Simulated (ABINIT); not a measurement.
# Quasiparticle gap of Li2HN (R3m) in ABINIT

Wanted: ground state, empty states, screening and self-energy for Li2HN (R3m).

Program: ABINIT 10.8.3. Level of theory: PBEsol and many-body steps on it, plane waves. Results are calculated unless marked as measured.

This is a report of a sequence of runs, with most program output left out.

## 1. Set-up

The structure is trigonal, space group R3m (No. 160). Conventional cell: a = 3.603 Å, b = 3.603 Å, c = 9.097 Å, α = 90.00°, β = 90.00°, γ = 120.00°. Li has 1 H at 1.76 Å and 3 N at 2.09 Å nearest. Nearest to Li lie 4 N at 2.07 to 2.29 Å and 3 H at 2.08 Å. H has 1 N at 1.03 Å and 4 Li at 1.76 to 2.08 Å nearest. N has 1 H at 1.03 Å and 7 Li at 2.07 to 2.29 Å nearest. Farther neighbours and most contacts between anions are not listed.

Coordinates:

```cif
data_structure
_symmetry_space_group_name_H-M 'P 1'
_symmetry_Int_Tables_number 1
_cell_length_a 3.6773
_cell_length_b 3.6773
_cell_length_c 3.6773
_cell_angle_alpha 58.669
_cell_angle_beta 58.669
_cell_angle_gamma 58.669
_cell_volume 34.09
loop_
_atom_site_label
_atom_site_type_symbol
_atom_site_fract_x
_atom_site_fract_y
_atom_site_fract_z
_atom_site_occupancy
Li1 Li 0.28221 0.28221 0.28221 1
Li2 Li 0.74725 0.74725 0.74725 1
H3 H 0.08852 0.08852 0.08852 1
N4 N 0.97503 0.97503 0.97503 1
```

The cell and positions are those that the Materials Project relaxed with its own functionals (PBE, PBE+U or r2SCAN), kept fixed.

## 2. Ground state

This step: ABINIT 10.8.3; DFT, PBEsol, plane waves, norm-conserving pseudopotentials.

The ground-state density comes first.

Contents of run.abi:

```
acell 3*1.0 Angstrom
rprim 
  1.801550854310 1.040125870694 3.032341226900
  -1.801550854310 1.040125870694 3.032341226900
  0.000000000000 -2.080251741389 3.032341226900
ntypat 3
znucl 3 1 7
natom 4
typat 1 1 2 3
xred 
  0.282210000000 0.282210000000 0.282210000000
  0.747246000000 0.747246000000 0.747246000000
  0.088517000000 0.088517000000 0.088517000000
  0.975026000000 0.975026000000 0.975026000000
pp_dirpath "pseudos"
pseudos "Li.upf, H.upf, N.upf"
ecut 36
ngkpt 8 8 8
nshiftk 1
shiftk 0 0 0
kptopt 1
chksymbreak 0
nband 12
occopt 1
tolvrs 1e-10
nstep 60
prtwf 0
optforces 0
optstress 0
indata_prefix "in"
outdata_prefix "out"
tmpdata_prefix "tmp"
```

Run with:

```sh
> OMP_NUM_THREADS=1 mpirun -n 4 abinit run.abi > log
```

It took 21 s on 4 MPI ranks of Arm Neoverse V1, shared host; peak memory 0.33 GiB; 84 s of CPU time.

This step gave:

```
total energy               : -688.0610 eV
gap                        : 2.408 eV
k of the valence top       : 0, 0, 0
k of the conduction bottom : 0, 0, 0
least direct gap           : 2.408 eV
```

The gap is direct, at Γ.

## 3. Bands along the symmetry lines

Levels along a band path, at the cheap level, show where the edges lie and whether the meshes to come will hold them.

Contents of run.abi:

```
acell 3*1.0 Angstrom
rprim 
  1.801550854310 1.040125870694 3.032341226900
  -1.801550854310 1.040125870694 3.032341226900
  0.000000000000 -2.080251741389 3.032341226900
ntypat 3
znucl 3 1 7
natom 4
typat 1 1 2 3
xred 
  0.282210000000 0.282210000000 0.282210000000
  0.747246000000 0.747246000000 0.747246000000
  0.088517000000 0.088517000000 0.088517000000
  0.975026000000 0.975026000000 0.975026000000
pp_dirpath "pseudos"
pseudos "Li.upf, H.upf, N.upf"
ecut 36
iscf -2
irdden 1
kptopt 0
nkpt 59
kpt 
  0.00000000 0.00000000 0.00000000
  -0.06250000 -0.06250000 -0.06250000
  -0.12500000 -0.12500000 -0.12500000
  -0.18750000 -0.18750000 -0.18750000
  -0.25000000 -0.25000000 -0.25000000
  -0.31250000 -0.31250000 -0.31250000
  -0.37500000 -0.37500000 -0.37500000
  -0.43750000 -0.43750000 -0.43750000
  -0.50000000 -0.50000000 -0.50000000
  -0.50000000 -0.46813804 -0.53186197
  -0.50000000 -0.43627607 -0.56372393
  -0.50000000 -0.40441410 -0.59558590
  -0.50000000 -0.37255214 -0.62744786
  -0.50000000 -0.34069017 -0.65930983
  -0.50000000 -0.30882821 -0.69117179
  -0.50000000 -0.27696624 -0.72303376
  -0.50000000 -0.24510428 -0.75489572
  -0.24510428 0.24510428 -0.50000000
  -0.21446624 0.21446624 -0.50000000
  -0.18382821 0.18382821 -0.50000000
  -0.15319018 0.15319018 -0.50000000
  -0.12255214 0.12255214 -0.50000000
  -0.09191410 0.09191410 -0.50000000
  -0.06127607 0.06127607 -0.50000000
  -0.03063804 0.03063804 -0.50000000
  0.00000000 0.00000000 -0.50000000
  0.00000000 0.00000000 -0.43750000
  0.00000000 0.00000000 -0.37500000
  0.00000000 0.00000000 -0.31250000
  0.00000000 0.00000000 -0.25000000
  0.00000000 0.00000000 -0.18750000
  0.00000000 0.00000000 -0.12500000
  0.00000000 0.00000000 -0.06250000
  0.00000000 0.00000000 0.00000000
  0.00000000 0.04656902 -0.04656902
  0.00000000 0.09313803 -0.09313803
  0.00000000 0.13970705 -0.13970705
  0.00000000 0.18627607 -0.18627607
  0.00000000 0.23284509 -0.23284509
  0.00000000 0.27941410 -0.27941410
  0.00000000 0.32598312 -0.32598312
  0.00000000 0.37255214 -0.37255214
  -0.37255214 0.00000000 -0.62744786
  -0.38848312 0.00000000 -0.61151688
  -0.40441410 0.00000000 -0.59558589
  -0.42034509 0.00000000 -0.57965491
  -0.43627607 0.00000000 -0.56372393
  -0.45220705 0.00000000 -0.54779295
  -0.46813804 0.00000000 -0.53186197
  -0.48406902 0.00000000 -0.51593098
  -0.50000000 0.00000000 -0.50000000
  -0.43750000 0.00000000 -0.43750000
  -0.37500000 0.00000000 -0.37500000
  -0.31250000 0.00000000 -0.31250000
  -0.25000000 0.00000000 -0.25000000
  -0.18750000 0.00000000 -0.18750000
  -0.12500000 0.00000000 -0.12500000
  -0.06250000 0.00000000 -0.06250000
  0.00000000 0.00000000 0.00000000
istwfk *1
nband 13
nbdbuf 2
tolwfr 1e-08
nstep 40
prtwf 0
prtvol 0
indata_prefix "in"
outdata_prefix "out"
tmpdata_prefix "tmp"
```

Elapsed: 7.9 s, on 4 MPI ranks; peak memory 0.27 GiB; 31 s of CPU time.

This step gave:

| Property | Result |
| --- | --- |
| gap | 2.408 eV |
| k of the valence top | 0, 0, 0 |
| k of the conduction bottom | 0, 0, 0 |
| least direct gap | 2.408 eV |

The gap is 2.408 eV, as in the run before at this level.

The electronic bands at the labelled points (eV, zero at the top of the highest filled band; v1 is the highest filled band, c1 the lowest empty one):

```tsv
point	v4	v3	v2	v1	c1	c2	c3	c4
Γ	-14.12	-3.33	0.00	0.00	2.41	6.78	8.43	8.43
halfway	-13.92	-4.77	-0.23	-0.23	3.91	7.25	8.80	8.80
T	-13.68	-5.90	-0.43	-0.43	5.62	7.23	8.48	8.48
halfway	-13.68	-5.57	-1.08	-0.86	4.99	7.53	8.76	9.53
H2	-13.70	-4.77	-1.92	-1.48	4.54	6.78	9.43	10.14
jump to H0	-13.70	-4.77	-1.92	-1.48	4.54	6.78	9.43	10.14
halfway	-13.78	-4.24	-2.33	-1.07	4.82	6.08	9.33	9.97
L	-13.83	-4.23	-2.23	-0.53	4.68	6.94	8.20	8.45
halfway	-13.98	-3.73	-1.42	-0.28	3.66	6.96	8.65	8.85
Γ	-14.12	-3.33	0.00	0.00	2.41	6.78	8.43	8.43
halfway	-13.94	-3.69	-1.83	-0.65	4.17	6.44	8.68	9.64
S0	-13.73	-4.49	-2.15	-1.35	3.88	7.26	9.85	10.29
jump to S2	-13.73	-4.49	-2.15	-1.35	3.88	7.26	9.85	10.29
halfway	-13.71	-4.67	-1.78	-1.44	3.12	7.70	9.98	10.41
F	-13.71	-4.73	-1.61	-1.43	2.77	7.70	10.20	10.58
halfway	-13.92	-4.13	-1.05	-0.79	3.56	7.05	9.06	9.40
Γ	-14.12	-3.33	0.00	0.00	2.41	6.78	8.43	8.43
```

## 4. Empty states on the mesh, 4×4×4 mesh, 29 bands

The sums over transitions need many empty states on a uniform mesh; this step solves for them.

Contents of run.abi:

```
acell 3*1.0 Angstrom
rprim 
  1.801550854310 1.040125870694 3.032341226900
  -1.801550854310 1.040125870694 3.032341226900
  0.000000000000 -2.080251741389 3.032341226900
ntypat 3
znucl 3 1 7
natom 4
typat 1 1 2 3
xred 
  0.282210000000 0.282210000000 0.282210000000
  0.747246000000 0.747246000000 0.747246000000
  0.088517000000 0.088517000000 0.088517000000
  0.975026000000 0.975026000000 0.975026000000
pp_dirpath "pseudos"
pseudos "Li.upf, H.upf, N.upf"
ecut 36
ngkpt 4 4 4
nshiftk 1
shiftk 0 0 0
kptopt 1
chksymbreak 0
iscf -2
irdden 1
istwfk *1
nband 29
nbdbuf 4
tolwfr 1e-09
nstep 60
prtvol 0
indata_prefix "in"
outdata_prefix "out"
tmpdata_prefix "tmp"
```

It took 6.3 s on 4 MPI ranks; peak memory 0.25 GiB; 25 s of CPU time.

Numbers from this step:

- gap: 2.408 eV
- k of the valence top: 0, 0, 0
- k of the conduction bottom: 0, 0, 0
- least direct gap: 2.408 eV
- k points computed: 13
- lowest point of the top converged band, above the valence top: 32.19 eV

On this mesh the gap is 2.408 eV.

## 5. Screening, 4×4×4 mesh, 25 bands, screening to 87.1 eV

The RPA dielectric matrix is built and inverted for each q.

This step: RPA screening on PBEsol, plane waves, norm-conserving pseudopotentials.

run.abi, as its differences from that of step 4:

```diff
@@ -22,10 +22,11 @@
 chksymbreak 0
-iscf -2
-irdden 1
 istwfk *1
-nband 29
-nbdbuf 4
-tolwfr 1e-09
-nstep 60
-prtvol 0
+occopt 1
+irdwfk 1
+optdriver 3
+nband 25
+ecuteps 3.2
+inclvkb 2
+awtr 1
+symchi 1
 indata_prefix "in"
```

Run time: 6.3 s. Hardware: 4 MPI ranks; peak memory 0.4 GiB.

Numbers from this step:

```yaml
eps_infinity_with_local_fields_on_this_mesh_along_the_program_s_q_direction: 3.629
the_same_without_local_fields: 4.121
plasma_frequency: 22.03 eV
plane_waves_in_the_screening_matrix: 59
```

Local fields lower ε∞ by 12 %. On a Γ-centred mesh this coarse the value itself is usually too large, while a short band sum pulls it down.

## 6. Self-energy, 4×4×4 mesh, 25 bands, screening to 87.1 eV

The self-energy is evaluated for the states that the input lists, and the levels follow from it, in one-shot runs by the linearised quasiparticle equation.

This step: G0W0 on PBEsol, plane waves, norm-conserving pseudopotentials.

run.abi, as its differences from that of step 5:

```diff
@@ -25,8 +25,15 @@
 irdwfk 1
-optdriver 3
+optdriver 4
 nband 25
+gwcalctyp 0
+ecutsigx 36
+symsigma 1
+nkptgw 1
+kptgw 
+  0.0000000000 0.0000000000 0.0000000000
+bdgw 
+  5 8
 ecuteps 3.2
-inclvkb 2
-awtr 1
-symchi 1
+irdscr 1
+ppmodel 1
 indata_prefix "in"
```

Elapsed: 2.9 s, on 4 MPI ranks; peak memory 0.12 GiB.

This step gave:

| Property | Result |
| --- | --- |
| G0W0 gap on the points computed | 3.881 eV |
| starting gap on the mesh | 2.408 eV |
| k of the valence top | 0, 0, 0 |
| k of the conduction bottom | 0, 0, 0 |
| Z at the valence top | 0.775 |
| Z at the conduction bottom | 0.821 |
| least direct G0W0 gap on the computed points | 3.881 eV |

The gap on the mesh goes from 2.41 eV to 3.88 eV, a correction of +1.47 eV.

Limits: finite bands, cutoff and mesh; coarse k mesh. v1 is the top filled band, c1 the lowest empty one. The levels before and after the correction (eV, zero at the valence-band top of each column):

```tsv
	conduction bottom	valence top
Kohn-Sham	2.41	0.00
G0W0	3.88	0.00
```

```tsv
	level	energy (eV)
Kohn-Sham	Γ v2-v1	0.000
Kohn-Sham	Γ c1	2.408
Kohn-Sham	Γ c2	6.784
G0W0	Γ v2-v1	0.000
G0W0	Γ c1	3.881
G0W0	Γ c2	8.646
```

## 7. Where the time went

Times are wall times on 4 MPI ranks of Arm Neoverse V1, shared host, good to a factor of about two.

```tsv
step	time	share	memory (GiB)
ground state	21 s	48 %	0.33
bands along the symmetry lines	7.9 s	18 %	0.27
empty states on the mesh	6.3 s	14 %	0.25
screening	6.3 s	14 %	0.4
self-energy	2.9 s	6 %	0.12
```

## 8. Outcome

| Property | Result |
| --- | --- |
| PBEsol gap | 2.41 eV, direct |
| G0W0 gap on the mesh | 3.88 eV |
| GW settings | 4×4×4 mesh, 25 bands, screening to 87.1 eV, Godby-Needs plasmon pole |
| known limits | not at the basis limit; coarse k mesh |

What this shows: G0W0 moves the gap on the mesh from 2.41 eV to 3.88 eV (+1.47 eV), with Z of 0.78 and 0.82 at the edges. Local fields lower the RPA ε∞ on this mesh from 4.12 to 3.63; a Γ-centred mesh this coarse tends to raise both, most where the direct gap is narrow, while a short band sum lowers them. Only 1 of the mesh's irreducible points was corrected, so a valley elsewhere could overtake. The dearest step here is «ground state». Bands and cutoff are finite, so the gap is not at the basis limit. The miss can reach some tenths of an eV and take either sign; the mesh is an error of its own. In the G0W0 run levels were corrected at 1 k point alone, so a gap called «on the mesh» is the least over those, and an edge elsewhere would be missed. The 4×4×4 mesh is coarse for this cell, which bears on the long-range parts of exchange and screening.

[Paths, hosts, dates, memory and timing lines, banners, echoed tables and standing remarks are left out of the program output.]

[Logs are printed without paths, hosts, clocks, repeated set-up lines and the standing remarks that a program may print on its own settings, such as how far it seeks lower states.]

[Runs of the session that timed out or met a known fault of the program may be left out.]

[Hosts, paths, dates, database ids (printed as entryN), source tags and the programs' standing remarks are cut or masked in the printed files.]

[G0W0 gaps are taken among the corrected bands and points alone; a level outside them can change the order at an edge.]

[Where the unnamed code stands beside ABINIT at settings called matched, ABINIT's density can come from a denser mesh and the files from another edition; pairs whose starting gaps differed by over 0.03 eV were left out, so agreement reads better than it is.]
